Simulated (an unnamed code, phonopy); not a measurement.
Records of electronic-structure calculations.

## CaS (Oldhamite, Fm-3m): a volume series of phonon spectra

The structure is cubic, space group Fm-3m (No. 225). Conventional cell: a = 5.564 Å, b = 5.564 Å, c = 5.564 Å, α = 90.00°, β = 90.00°, γ = 90.00°. Nearest to Ca lie 6 S at 2.78 Å. Nearest to S lie 6 Ca at 2.78 Å. Farther neighbours and most contacts between anions are not listed.

```yaml
method: DFT LDA, scalar-relativistic, plane waves, PAW
program: the unnamed code and phonopy 4.10.0
settings_of_one_run: cutoff 420 eV, 8×8×8 k-mesh, fixed occupations, 4×4×4 q-mesh
cost: 14 runs, 4.4 min in all on 4 threads of Intel Xeon Platinum 8488C (Sapphire Rapids), shared host (the runs of this entry)
notes: The database entry behind the starting cell differs from later determinations by our own check (0.1 to 0.3 % short, probably kX units).
volume_expansion_coefficient_at_300_k: 39.87 1e-6/K
isothermal_bulk_modulus_at_300_k: 63.56 GPa
c_p_at_300_k: 23.35 J/mol-atom/K
grueneisen_parameter_at_300_k: 1.452
mean_mode_grueneisen_parameter_at_300_k: 1.42
```

Near room temperature CaS (Oldhamite) expands by 39.9 × 10⁻⁶/K in volume by LDA, with C_P = 23.4 J/(mol K) per mole of atoms and B_T = 63.6 GPa. The table stops at 825 K because beyond it the fitted volume comes within 1 % of the largest computed cell, where the fit loses its support.

[Logs are printed without paths, hosts, clocks, repeated set-up lines and the standing remarks that a program may print on its own settings, such as how far it seeks lower states.]

[Hosts, paths, dates, database ids (printed as entryN), source tags and the programs' standing remarks are cut or masked in the printed files.]

[A step with changed settings may run another functional than the one named; its input shows which.]
